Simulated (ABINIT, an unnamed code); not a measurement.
## KCl (Pm-3m): changed settings of a GW run in ABINIT

What do changed inputs do to GW on KCl (Pm-3m)?

Method: LDA and many-body steps on it, plane waves, in ABINIT 10.8.3.

### 1. Set-up

The structure is cubic, space group Pm-3m (No. 221). The conventional cell has a = 3.839 Å, b = 3.839 Å, c = 3.839 Å, α = 90.00°, β = 90.00°, γ = 90.00°. K has 8 Cl at 3.32 Å nearest. Cl has 8 K at 3.32 Å nearest. Farther neighbours and most contacts between anions are not listed.

The cell and positions are those that the Materials Project relaxed with its own functionals (PBE, PBE+U or r2SCAN), kept fixed. This is not the form that KCl usually takes at ambient conditions.

### 2. Screening, 4×4×4 mesh, 76 bands, screening to 141.5 eV

This step: ABINIT 10.8.3; RPA screening on LDA, plane waves, norm-conserving pseudopotentials.

The RPA dielectric matrix is built and inverted for each q.

run.abi

```
acell 3*1.0 Angstrom
rprim 
  3.839196000000 0.000000000000 0.000000000000
  0.000000000000 3.839196000000 0.000000000000
  0.000000000000 0.000000000000 3.839196000000
ntypat 2
znucl 19 17
natom 2
typat 1 2
xred 
  0.000000000000 0.000000000000 0.000000000000
  0.500000000000 0.500000000000 0.500000000000
pp_dirpath "pseudos"
pseudos "K.upf, Cl.upf"
ecut 32
ngkpt 4 4 4
nshiftk 1
shiftk 0 0 0
kptopt 1
chksymbreak 0
istwfk *1
occopt 1
irdwfk 1
optdriver 3
nband 76
ecuteps 5.2
inclvkb 2
awtr 1
symchi 1
indata_prefix "in"
outdata_prefix "out"
tmpdata_prefix "tmp"
```

The run is started by

```sh
$ OMP_NUM_THREADS=1 mpirun -n 4 abinit run.abi > log
```

The program printed:

```text
.Version 10.8.3 of ABINIT. v10.8.2 released Aug 2026.

 Symmetries : space group Pm -3 m (#221); Bravais cP (primitive cubic)
[... echo of the input left out ...]
== DATASET  1 ==================================================================
-   mpi_nproc: 4, omp_nthreads: 1 (-1 if OMP is not activated)

--- !DatasetInfo
iteration_state: {dtset: 1, }
dimensions: {natom: 2, nkpt: 10, mband: 76, nsppol: 1, nspinor: 1, nspden: 1, mpw: 3362, }
cutoff_energies: {ecut:  32.0, pawecutdg:  -1.0, }
electrons: {nelect:   1.60000000E+01, charge:   0.00000000E+00, occopt:   1.00000000E+00, tsmear:   1.00000000E-02, }

 SCREENING: Calculation of the susceptibility and dielectric matrices

 Based on a program developped by R.W. Godby, V. Olevano, G. Onida, and L. Reining.
 Incorporated in ABINIT by V. Olevano, G.-M. Rignanese, and M. Torrent.
.Using double precision arithmetic ; gwpc =  8

[... cell and pseudopotentials left out ...]
--------------------------------------------------------------------------------

 ==== K-mesh for the wavefunctions ====
 Number of points in the irreducible wedge :    10
[... list of points left out ...]
 Together with 48 symmetry operations and time-reversal symmetry
 yields    64 points in the full Brillouin Zone.

 ==== Q-mesh for the screening function ====
 Number of points in the irreducible wedge :    10
[... list of points left out ...]
 Together with 48 symmetry operations and time-reversal symmetry
 yields    64 points in the full Brillouin Zone.

 setmesh: FFT mesh size selected  =    25x   25x   25
          total number of points  =        15625

 vcoul_init : cutoff-mode = AUXILIARY_FUNCTION
 q-points for optical limit:   1
     1)      0.000010    0.000020    0.000030

- screening: taking advantage of time-reversal symmetry
- Maximum band index for partially occupied states nbvw = 8
- Remaining bands to be divided among processors   nbcw = 68
- Number of bands treated by each node ~17

 Number of electrons calculated from density =   16.0000; Expected =   16.0000
 average of density, n =  0.041899
 r_s =    1.7861
 omega_plasma =   19.7450 [eV]

 calculating chi0 at frequencies [eV] :
  1    0.000000E+00    0.000000E+00
  2    0.000000E+00    1.974499E+01

--------------------------------------------------------------------------------
  q-point number  1        q = ( 0.000000, 0.000000, 0.000000) [r.l.u.]
--------------------------------------------------------------------------------
[... chi0 elements left out ...]
 For q-point:  0.000010 0.000020 0.000030
  dielectric constant =   2.5331
  dielectric constant without local fields =   2.9833

  Average fulfillment of the sum rule on Im[epsilon] for q-point    1 :     64.67  [%]
[... wings left out ...]
  q-point number  2        q = ( 0.250000, 0.000000, 0.000000) [r.l.u.]
--------------------------------------------------------------------------------
[... chi0 elements left out ...]
  Average fulfillment of the sum rule on Im[epsilon] for q-point    2 :     75.01  [%]

 [... 8 further q-points ...]
```

Elapsed: 14 s, on 4 MPI ranks of Arm Neoverse V1, shared host; peak memory 0.61 GiB; 55 s of CPU time.

This step gave:

* ε∞ with local fields, on this mesh, along the program's q direction: 2.533
* the same without local fields: 2.983
* plasma frequency: 19.75 eV
* plane waves in the screening matrix: 203

Local fields lower ε∞ by 15 %. On a Γ-centred mesh this coarse the value itself is usually too large, while a short band sum pulls it down.

### 3. Base

The self-energy is evaluated for the states that the input lists, and the levels follow from it, in one-shot runs by the linearised quasiparticle equation.

This step: G0W0 on LDA, plane waves, norm-conserving pseudopotentials.

Changes to run.abi since step 2:

```diff
@@ -23,8 +23,17 @@
 irdwfk 1
-optdriver 3
+optdriver 4
 nband 76
+gwcalctyp 0
+ecutsigx 32
+symsigma 1
+nkptgw 2
+kptgw 
+  0.5000000000 0.5000000000 0.0000000000
+  0.0000000000 0.0000000000 0.0000000000
+bdgw 
+  6 10
+  6 11
 ecuteps 5.2
-inclvkb 2
-awtr 1
-symchi 1
+irdscr 1
+ppmodel 1
 indata_prefix "in"
```

The program printed:

```text
.Version 10.8.3 of ABINIT. v10.8.2 released Aug 2026.

 Symmetries : space group Pm -3 m (#221); Bravais cP (primitive cubic)
[... echo of the input left out ...]
== DATASET  1 ==================================================================
-   mpi_nproc: 4, omp_nthreads: 1 (-1 if OMP is not activated)

--- !DatasetInfo
iteration_state: {dtset: 1, }
dimensions: {natom: 2, nkpt: 10, mband: 76, nsppol: 1, nspinor: 1, nspden: 1, mpw: 3362, }
cutoff_energies: {ecut:  32.0, pawecutdg:  -1.0, }
electrons: {nelect:   1.60000000E+01, charge:   0.00000000E+00, occopt:   1.00000000E+00, tsmear:   1.00000000E-02, }

 SIGMA: Calculation of the GW corrections

 Based on a program developped by R.W. Godby, V. Olevano, G. Onida, and L. Reining.
 Incorporated in ABINIT by V. Olevano, G.-M. Rignanese, and M. Torrent.
.Using double precision arithmetic ; gwpc =  8

[... cell and pseudopotentials left out ...]
--------------------------------------------------------------------------------

 ==== K-mesh for the wavefunctions ====
 Number of points in the irreducible wedge :    10
[... list of points left out ...]
 Together with 48 symmetry operations and time-reversal symmetry
 yields    64 points in the full Brillouin Zone.

 ==== Q-mesh for screening function ====
 Number of points in the irreducible wedge :    10
[... list of points left out ...]
 Together with 48 symmetry operations and time-reversal symmetry
 yields    64 points in the full Brillouin Zone.

 vcoul_init : cutoff-mode = AUXILIARY_FUNCTION
 q-points for optical limit:   1
     1)      0.000010    0.000020    0.000030
 setmesh: FFT mesh size selected  =    40x   40x   40
          total number of points  =        64000

 Number of electrons calculated from density =   16.0000; Expected =   16.0000
 average of density, n =  0.041899
 r_s =    1.7861
 omega_plasma =   19.7450 [eV]

 === KS Band Gaps ===
  >>>> For spin  1
   Minimum direct gap =   4.5754 [eV], located at k-point      :   0.0000  0.0000  0.0000
   Fundamental gap    =   4.3641 [eV], Top of valence bands at :   0.5000  0.5000  0.0000
                                       Bottom of conduction at :   0.0000  0.0000  0.0000
 SIGMA fundamental parameters:
 PLASMON POLE MODEL  1
 number of plane-waves for SigmaX                 3287
 number of plane-waves for SigmaC and W            203
 number of plane-waves for wavefunctions          3287
 number of bands                                    76
 number of independent spin polarizations            1
 number of spinorial components                      1
 number of k-points in IBZ                          10
 number of q-points in IBZ                          10
 number of symmetry operations                      48
 number of k-points in BZ                           64
 number of q-points in BZ                           64
 number of frequencies for dSigma/dE                 9
 frequency step for dSigma/dE [eV]                0.25
 number of omega for Sigma on real axis              0
 max omega for Sigma on real axis  [eV]           0.00
 zcut for avoiding poles [eV]                     0.10

 EPSILON^-1 parameters (SCR file):
 dimension of the eps^-1 matrix on file            203
 dimension of the eps^-1 matrix used               203
 number of plane-waves for wavefunctions          3287
 number of bands                                    76
 number of q-points in IBZ                          10
 number of frequencies                               2
 number of real frequencies                          1
 number of imag frequencies                          1

 matrix elements of self-energy operator (all in [eV])

 Perturbative Calculation

--- !SelfEnergy_ee
iteration_state: {dtset: 1, }
kpoint     : [   0.500,    0.500,    0.000, ]
spin       : 1
KS_gap     :    5.807
QP_gap     :    9.162
Delta_QP_KS:    3.355
data: !SigmaeeData |
     Band     E0 <VxcDFT>   SigX SigC(E0)      Z dSigC/dE  Sig(E)    E-E0       E
        6  -0.527 -13.141 -17.932   2.421   0.799  -0.252 -15.034  -1.893  -2.420
        7  -0.527 -13.141 -17.932   2.421   0.799  -0.252 -15.034  -1.893  -2.420
        8   0.708 -14.212 -18.713   2.283   0.801  -0.249 -15.988  -1.775  -1.067
        9   6.515  -8.500  -3.630  -3.040   0.863  -0.158  -6.920   1.580   8.095
       10   7.678  -9.675  -4.394  -3.100   0.859  -0.165  -7.802   1.872   9.551

--- !SelfEnergy_ee
iteration_state: {dtset: 1, }
kpoint     : [   0.000,    0.000,    0.000, ]
spin       : 1
KS_gap     :    4.575
QP_gap     :    7.637
Delta_QP_KS:    3.062
data: !SigmaeeData |
     Band     E0 <VxcDFT>   SigX SigC(E0)      Z dSigC/dE  Sig(E)    E-E0       E
        6   0.497 -14.027 -18.565   2.296   0.801  -0.249 -15.822  -1.795  -1.298
        7   0.497 -14.027 -18.565   2.296   0.801  -0.249 -15.822  -1.795  -1.298
        8   0.497 -14.027 -18.565   2.296   0.801  -0.249 -15.822  -1.795  -1.298
        9   5.072  -8.504  -3.956  -3.074   0.860  -0.163  -7.237   1.267   6.339
       10   6.950  -8.940  -3.847  -3.014   0.863  -0.159  -7.147   1.792   8.743
       11   6.950  -8.940  -3.847  -3.014   0.863  -0.159  -7.147   1.792   8.743

== END DATASET(S) ==============================================================
================================================================================

 -outvars: echo values of variables after computation  --------
           etotal      0.0000000000E+00
            nband          76
             nkpt          10
          spgroup         221
 [... the other variables as echoed above ...]

 Calculation completed.
```

It took 8.5 s on 4 MPI ranks; peak memory 0.65 GiB.

This step gave:

```
G0W0 gap on the points computed              : 7.406 eV
starting gap on the mesh                     : 4.364 eV
k of the valence top                         : 0.5, 0.5, 0
k of the conduction bottom                   : 0, 0, 0
Z at the valence top                         : 0.801
Z at the conduction bottom                   : 0.86
least direct G0W0 gap on the computed points : 7.637 eV
```

The gap on the mesh goes from 4.36 eV to 7.41 eV, a correction of +3.04 eV.

### 4. No symmetry in the self-energy

Changes to run.abi since step 3:

```diff
@@ -27,3 +27,3 @@
 ecutsigx 32
-symsigma 1
+symsigma 0
 nkptgw 2
```

The program printed:

```text
.Version 10.8.3 of ABINIT. v10.8.2 released Aug 2026.

 Symmetries : space group Pm -3 m (#221); Bravais cP (primitive cubic)
[... echo of the input left out ...]
== DATASET  1 ==================================================================
-   mpi_nproc: 4, omp_nthreads: 1 (-1 if OMP is not activated)

--- !DatasetInfo
iteration_state: {dtset: 1, }
dimensions: {natom: 2, nkpt: 10, mband: 76, nsppol: 1, nspinor: 1, nspden: 1, mpw: 3362, }
cutoff_energies: {ecut:  32.0, pawecutdg:  -1.0, }
electrons: {nelect:   1.60000000E+01, charge:   0.00000000E+00, occopt:   1.00000000E+00, tsmear:   1.00000000E-02, }

 SIGMA: Calculation of the GW corrections

 Based on a program developped by R.W. Godby, V. Olevano, G. Onida, and L. Reining.
 Incorporated in ABINIT by V. Olevano, G.-M. Rignanese, and M. Torrent.
.Using double precision arithmetic ; gwpc =  8

[... cell and pseudopotentials left out ...]
--------------------------------------------------------------------------------

 ==== K-mesh for the wavefunctions ====
 Number of points in the irreducible wedge :    10
[... list of points left out ...]
 Together with 48 symmetry operations and time-reversal symmetry
 yields    64 points in the full Brillouin Zone.

 ==== Q-mesh for screening function ====
 Number of points in the irreducible wedge :    10
[... list of points left out ...]
 Together with 48 symmetry operations and time-reversal symmetry
 yields    64 points in the full Brillouin Zone.

 vcoul_init : cutoff-mode = AUXILIARY_FUNCTION
 q-points for optical limit:   1
     1)      0.000010    0.000020    0.000030
 setmesh: FFT mesh size selected  =    40x   40x   40
          total number of points  =        64000

 Number of electrons calculated from density =   16.0000; Expected =   16.0000
[...]
number of omega for Sigma on real axis              0
 max omega for Sigma on real axis  [eV]           0.00
 zcut for avoiding poles [eV]                     0.10

 EPSILON^-1 parameters (SCR file):
 dimension of the eps^-1 matrix on file            203
 dimension of the eps^-1 matrix used               203
 number of plane-waves for wavefunctions          3287
 number of bands                                    76
 number of q-points in IBZ                          10
 number of frequencies                               2
 number of real frequencies                          1
 number of imag frequencies                          1

 matrix elements of self-energy operator (all in [eV])

 Perturbative Calculation

--- !SelfEnergy_ee
iteration_state: {dtset: 1, }
kpoint     : [   0.500,    0.500,    0.000, ]
spin       : 1
KS_gap     :    5.807
QP_gap     :    9.162
Delta_QP_KS:    3.355
data: !SigmaeeData |
     Band     E0 <VxcDFT>   SigX SigC(E0)      Z dSigC/dE  Sig(E)    E-E0       E
        6  -0.527 -13.141 -17.932   2.421   0.799  -0.252 -15.034  -1.893  -2.420
        7  -0.527 -13.141 -17.932   2.421   0.799  -0.252 -15.034  -1.892  -2.420
        8   0.708 -14.212 -18.713   2.283   0.801  -0.249 -15.988  -1.775  -1.067
[...]
--- !SelfEnergy_ee
iteration_state: {dtset: 1, }
kpoint     : [   0.000,    0.000,    0.000, ]
spin       : 1
KS_gap     :    4.575
QP_gap     :    7.637
Delta_QP_KS:    3.062
data: !SigmaeeData |
     Band     E0 <VxcDFT>   SigX SigC(E0)      Z dSigC/dE  Sig(E)    E-E0       E
[...]
10   6.950  -8.940  -3.847  -3.015   0.863  -0.159  -7.147   1.792   8.742
       11   6.950  -8.940  -3.847  -3.014   0.863  -0.159  -7.147   1.793   8.743

== END DATASET(S) ==============================================================
================================================================================

 -outvars: echo values of variables after computation  --------
           etotal      0.0000000000E+00
            nband          76
             nkpt          10
          spgroup         221
 [... the other variables as echoed above ...]

 Calculation completed.
```

The job ended after 31 s (4 MPI ranks; peak memory 0.7 GiB).

Numbers from this step:

```yaml
g0w0_gap_on_the_points_computed: 7.406 eV
starting_gap_on_the_mesh: 4.364 eV
k_of_the_valence_top: 0.5, 0.5, 0
k_of_the_conduction_bottom: 0, 0, 0
z_at_the_valence_top: 0.801
z_at_the_conduction_bottom: 0.86
least_direct_g0w0_gap_on_the_computed_points: 7.637 eV
```

Against G0W0 in ABINIT (4×4×4 mesh, 76 bands, screening to 141.5 eV, Godby-Needs plasmon pole), the gap moves by +0.000 eV.

### 5. Exchange cutoff of one hartree

Changes to run.abi since step 4:

```diff
@@ -26,4 +26,4 @@
 gwcalctyp 0
-ecutsigx 32
-symsigma 0
+ecutsigx 1
+symsigma 1
 nkptgw 2
```

The program printed:

```text
.Version 10.8.3 of ABINIT. v10.8.2 released Aug 2026.

 Symmetries : space group Pm -3 m (#221); Bravais cP (primitive cubic)
[... echo of the input left out ...]
== DATASET  1 ==================================================================
-   mpi_nproc: 4, omp_nthreads: 1 (-1 if OMP is not activated)

--- !DatasetInfo
iteration_state: {dtset: 1, }
dimensions: {natom: 2, nkpt: 10, mband: 76, nsppol: 1, nspinor: 1, nspden: 1, mpw: 3362, }
cutoff_energies: {ecut:  32.0, pawecutdg:  -1.0, }
electrons: {nelect:   1.60000000E+01, charge:   0.00000000E+00, occopt:   1.00000000E+00, tsmear:   1.00000000E-02, }

 SIGMA: Calculation of the GW corrections

 Based on a program developped by R.W. Godby, V. Olevano, G. Onida, and L. Reining.
 Incorporated in ABINIT by V. Olevano, G.-M. Rignanese, and M. Torrent.
.Using double precision arithmetic ; gwpc =  8

[... cell and pseudopotentials left out ...]
--------------------------------------------------------------------------------

 ==== K-mesh for the wavefunctions ====
 Number of points in the irreducible wedge :    10
[... list of points left out ...]
 Together with 48 symmetry operations and time-reversal symmetry
 yields    64 points in the full Brillouin Zone.

 ==== Q-mesh for screening function ====
 Number of points in the irreducible wedge :    10
[... list of points left out ...]
 Together with 48 symmetry operations and time-reversal symmetry
 yields    64 points in the full Brillouin Zone.

 vcoul_init : cutoff-mode = AUXILIARY_FUNCTION
 q-points for optical limit:   1
     1)      0.000010    0.000020    0.000030
 setmesh: FFT mesh size selected  =    24x   24x   24
          total number of points  =        13824

 Number of electrons calculated from density =   16.0000; Expected =   16.0000
[...]
number of omega for Sigma on real axis              0
 max omega for Sigma on real axis  [eV]           0.00
 zcut for avoiding poles [eV]                     0.10

 EPSILON^-1 parameters (SCR file):
 dimension of the eps^-1 matrix on file            203
 dimension of the eps^-1 matrix used                19
 number of plane-waves for wavefunctions          3287
 number of bands                                    76
 number of q-points in IBZ                          10
 number of frequencies                               2
 number of real frequencies                          1
 number of imag frequencies                          1

 matrix elements of self-energy operator (all in [eV])

 Perturbative Calculation

--- !SelfEnergy_ee
iteration_state: {dtset: 1, }
kpoint     : [   0.500,    0.500,    0.000, ]
spin       : 1
KS_gap     :    5.807
QP_gap     :    7.172
Delta_QP_KS:    1.365
data: !SigmaeeData |
     Band     E0 <VxcDFT>   SigX SigC(E0)      Z dSigC/dE  Sig(E)    E-E0       E
        6  -0.527 -13.141 -14.678   2.514   0.829  -0.207 -12.331   0.810   0.283
        7  -0.527 -13.141 -14.678   2.514   0.829  -0.207 -12.331   0.810   0.283
        8   0.708 -14.212 -14.948   2.448   0.835  -0.198 -12.783   1.429   2.137
[...]
--- !SelfEnergy_ee
iteration_state: {dtset: 1, }
kpoint     : [   0.000,    0.000,    0.000, ]
spin       : 1
KS_gap     :    4.575
QP_gap     :    6.018
Delta_QP_KS:    1.443
data: !SigmaeeData |
     Band     E0 <VxcDFT>   SigX SigC(E0)      Z dSigC/dE  Sig(E)    E-E0       E
[...]
10   6.950  -8.940  -2.334  -3.023   0.868  -0.152  -5.830   3.109  10.060
       11   6.950  -8.940  -2.334  -3.023   0.868  -0.152  -5.830   3.109  10.060

== END DATASET(S) ==============================================================
================================================================================

 -outvars: echo values of variables after computation  --------
           etotal      0.0000000000E+00
            nband          76
             nkpt          10
          spgroup         221
 [... the other variables as echoed above ...]

 Calculation completed.
```

Run time: 3 s. Hardware: 4 MPI ranks; peak memory 0.13 GiB.

The run ended normally, though the input holds a fault or crude settings.

The fault put into this input: exchange cutoff of one hartree. It printed a gap of 5.73 eV, an artefact of the input.

### 6. Side by side

Times are wall times on 4 MPI ranks of Arm Neoverse V1, shared host, good to a factor of about two. A run's time includes the screening step that it read.

| run | mesh | bands | screening cutoff (eV) | DFT gap (eV) | gap on the mesh (eV) | direct (eV) | ε∞ used | time |
| --- | --- | --- | --- | --- | --- | --- | --- | --- |
| base | 4×4×4 | 76 | 141.5 | 4.364 | 7.406 | 7.637 | 2.53 | 22 s |
| no symmetry in the self-energy | 4×4×4 | 76 | 141.5 | 4.364 | 7.406 | 7.637 | 2.53 | 44 s |

### 7. What came out

| Property | Result |
| --- | --- |
| base | 7.406 eV |
| no symmetry in the self-energy | 7.406 eV |
| known limits | not at the basis limit; coarse k mesh |

No symmetry in the self-energy: no change against base (keys changed: symsigma). Bands and cutoff are finite, so the gap is not at the basis limit. The miss can reach some tenths of an eV and take either sign; the mesh is an error of its own. In the G0W0 runs levels were corrected at 2 k points alone, so a gap called «on the mesh» is the least over those, and an edge elsewhere would be missed. The 4×4×4 mesh is coarse for this cell, which bears on the long-range parts of exchange and screening.

[Paths, hosts, dates, memory and timing lines, banners, echoed tables and standing remarks are left out of the program output.]

[Logs are printed without paths, hosts, clocks, repeated set-up lines and the standing remarks that a program may print on its own settings, such as how far it seeks lower states.]

[Runs of the session that timed out or met a known fault of the program may be left out.]

[Hosts, paths, dates, database ids (printed as entryN), source tags and the programs' standing remarks are cut or masked in the printed files.]

[G0W0 gaps are taken among the corrected bands and points alone; a level outside them can change the order at an edge.]

[Where the unnamed code stands beside ABINIT at settings called matched, ABINIT's density can come from a denser mesh and the files from another edition; pairs whose starting gaps differed by over 0.03 eV were left out, so agreement reads better than it is.]
